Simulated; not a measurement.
# Charge state 0 of Ga_i (4-fold void) in GaN (F-43m), part 2 of 2

Aim: the structure, spin and electronic states of Ga_i (4-fold void) in GaN (F-43m) with charge 0. The model is a cell of 54 host atoms with 1 Ga put in.

Plane-wave PAW DFT, r2SCAN and HSE06; relaxation and single points of a defect supercell.

So far. Step 3 (Single point): The largest moments in the atoms' spheres: N14 0.03, N6 0.03, N36 0.02, N18 0.02, N28 0.02, N30 0.02 μB.

### Step 4. Levels and charges at this geometry, HSE06

Level of this step: plane-wave PAW DFT, HSE06; single point of a supercell; PAW set soft_1.

Exact exchange opens the gap and lessens the self-interaction that spreads bound carriers; this run is a single point, since a relaxation would cost many times more. This run also reports how far each state near the gap is spread, and the spin density at the nuclei.

Contents of q0_M1.hybm/input.yaml:

```yaml
crystal:
  checkpoint: "../q0_M1.relax.run"
  host: checkpoint
basis:
  ecutwfc: 420
  xc_grid: 2
hamiltonian:
  xc: hse06
  pseudopotentials: { kind: paw, paw: { folder: soft_1 } }
kpoints:
  mp_grid: { grid: [2, 2, 2], shift: [0.5, 0.5, 0.5] }
magnetization:
  spin_polarized: true
  initial_magnetization: 1
  spin_locking: { lock_magnetization: hard }
scf:
  occupations: { method: fixed }
  max_iter: 60
output:
  forces: true
  charged_corrections:
    epsilon: 6.0
    static_epsilon: 10.56
    defect_position: [0.166667, 0.833333, 0.833333]
  eigenvalues: true
  eigenstates: { localisation: true }
  efg: {}
checkpoint:
  write: "../q0_M1.hybm.run"
  compress: false
  write_wavefunctions: false
  write_every: 100000
```

Launch:

```
$ dft run input.yaml --threads 32 --pin off --max-ram 84787MiB --backend cuda --events-out ev --progress --plain --runs-dir out --max-vram 78GiB
```

Numbers of over 12 decimals in the logs are rounded to 6 here.

Log:

```text
[...]
davidson cushion auto → on  (no smearing: the cushion is to keep the highest requested band from converging to the state above it; pin scf.eigensolver.cushion to override)
[...]
Crystal: 55 atoms, lattice volume = 614.353 Å³
Basis set: ecut = 420 eV, 12039 PW (Γ), exchange–correlation on 128×128×128 points (8 copies of the dense FFT grid, shifted against one another)
Bands: 305, of which v1, the nominal top of the filled ones, is band 250 counted from 1 (249 counted from 0)
Symmetry: 1 space group operations
[...]
k-points: 4 of 8 (time reversal used)
[...]
Starting moments: Σ|m| = 1 μB on 55 of 55 sites
[...]
SCF iter   2: F=—  HF=-116307.526292 eV  |Δ(HF+E_count)|=    1.83e1  Δρ=2.76e-2 (↑2.56e-2 ↓2.76e-2)  dr2=8.44e0  dr2_m=1.21e-2  M=1.000 μB ∫|m|=1.010 μB  Hψ=5933
[...]
Magnetization: 1.0000 μB (250.0000 up, 249.0000 down)
Absolute magnetization: 1.0317 μB (∫|ρ↑−ρ↓|, with the PAW one-centre terms)
[...]
Per-site moments (μB) at R_I (Å): [(0.0036011, 0.786567), (0.010046, 0.789091), (0.00249678, 0.800969), [... 6 left out ...]
Free energy (F): -116319.706195 eV
[...]
Internal energy: -116319.706195 eV  (E = F + TS)
E sigma→0 (E₀):  -116319.706195 eV
Fermi energy:    13.195128 (↑ 13.451613, ↓ 11.632469) eV
[...]
--- Forces (eV/Å), atoms counted from 1 ---
  atom   1  Ga    -0.00931972    -0.00134130    -0.00078506
  atom   2  N      0.00208577    -0.01141753    -0.01258547
  [... 2 atoms left out ...]
  atom   5  Ga     0.00704472    -0.03453184    -0.02626018
  atom   6  N     -0.07651966     0.04775209    -0.01736174
  [... 49 more lines of this table ...]
  max |Σ_I F_I| component: 1.10e-5 eV/Å
[...]
atom   1  Ga V_zz =    +5.431674   η = 0.9532   by run symmetry: allowed
[...]
--- Band table (eV; the first three rows and the last of 8) ---
[...]
```

Run time: 43 s. Hardware: 1 × NVIDIA GB200 with 32 threads of Arm Neoverse V2, shared host; peak memory 4.1 GiB; 5.4 min of CPU time.

Under HSE06 at a 2×2×2 shifted mesh the largest force component on this structure is 0.14 eV/Å, so it isn't at rest in these settings.

The largest moments in the atoms' spheres: N14 0.02, N6 0.02, N36 0.02, N28 0.01, N18 0.01, N30 0.01 μB.

Contact couplings A = (2/3) μ0 ge μB gN μN ρs / (2S h), for each element's most abundant magnetic isotope:

| atom | isotope | distance from the centre (Å) | contact spin density (e/Å³) | A (MHz) |
| --- | --- | --- | --- | --- |
| Ga15 | 69Ga | 3.86 | 1.82 | 290.1 |
| Ga11 | 69Ga | 3.86 | 1.81 | 288.5 |
| Ga53 | 69Ga | 3.87 | 0.721 | 114.9 |
| Ga5 | 69Ga | 2.36 | 0.566 | 90.3 |
| Ga13 | 69Ga | 2.37 | 0.566 | 90.2 |

From the caveats of place-levels on the HSE06 run of this state at a 2×2×2 shifted mesh, each cut to its opening words:

- charge 0 (1 μB): a band-filling correction moves a carrier to the host's band edge, which changes its energy by -0.425 eV
- charge 0 (1 μB): the far atoms show a dipole or second moment of the defect's charge, for which the correction takes or leaves out 0.264 eV: further moments aren't read, and [...]
- charge 0 (1 μB): flagged: stability check not made

### Step 5. What came out

| Quantity | Value |
| --- | --- |
| charge | 0 |
| total moment | 1.00 μB, locked in the input |
| energy gained in the first finished relaxation of this state as set up | 4.96 eV, from the start as set up |
| largest displacement from the places given at the start (r2SCAN) | 0.75 Å |
| neighbours of Ga55 (r2SCAN) | N 1.89, N 2.09, N 2.09, Ga 2.18, Ga 2.40, Ga 2.40, N 2.40 Å |
| states at the filling edge (r2SCAN, 2×2×2 shifted mesh) | highest filled above lowest empty |
| largest moment in an atom's sphere (r2SCAN, 2×2×2 shifted mesh) | 0.03 μB on N14, 1.8 Å from the centre; 1 other comes within a tenth of that |
| states at the filling edge (HSE06, 2×2×2 shifted mesh) | highest filled above lowest empty |
| largest moment in an atom's sphere (HSE06, 2×2×2 shifted mesh) | 0.02 μB on N14, 1.8 Å from the centre; 1 other comes within a tenth of that |

What this shows: At charge 0 the cell relaxes by 4.96 eV from its start (a figure that depends in part on that start) in its first finished relaxation; after the last one (r2SCAN) atoms stand up to 0.75 Å from the places given at the start. place-levels (HSE06) holds charge 0 at 1 μB, and puts (+1/0) at 3.00 eV (with band filling) (no change of the lowest state) above the valence top, with a gap of 3.00 eV. The energy fell by 4.964 eV from the randomly displaced start; against the sites as typed, N36 ends farthest off, by 0.75 Å, once the mean shift is taken out. Under r2SCAN at a 2×2×2 shifted mesh, the highest filled level lies above the lowest empty one, over k-points or spin channels, which fixed occupations don't describe. Under r2SCAN at a 2×2×2 shifted mesh, the place-levels run that reads this state adds a band-filling term of -0.83 eV, which it does where it finds carriers beyond a band edge of the host. Under r2SCAN the spin or a carrier reads as spread out; as far as it is, those hyperfine couplings shrink as the cell grows and aren't those of a centre alone. Under HSE06 at a 2×2×2 shifted mesh, the highest filled level lies above the lowest empty one, over k-points or spin channels, which fixed occupations don't describe. Under HSE06 at a 2×2×2 shifted mesh, the place-levels run that reads this state adds a band-filling term of -0.43 eV, which it does where it finds carriers beyond a band edge of the host. Under HSE06 the spin or a carrier reads as spread out; as far as it is, those hyperfine couplings shrink as the cell grows and aren't those of a centre alone. Keep in mind (r2SCAN results): r2SCAN makes the gap too small and tends to spread out bound carriers.

[Logs are printed without paths, hosts, clocks, repeated set-up lines and the standing remarks that a program may print on its own settings, such as how far it seeks lower states.]

[Hosts, paths, dates, database ids (printed as entryN), source tags and the programs' standing remarks are cut or masked in the printed files.]

[A defect's name tells the site on which it was built; relaxed atoms can leave that site.]

[For some hosts the program warned that the k-mesh of the response run may be too coarse for force constants and the static dielectric constant; such warnings are not shown here.]
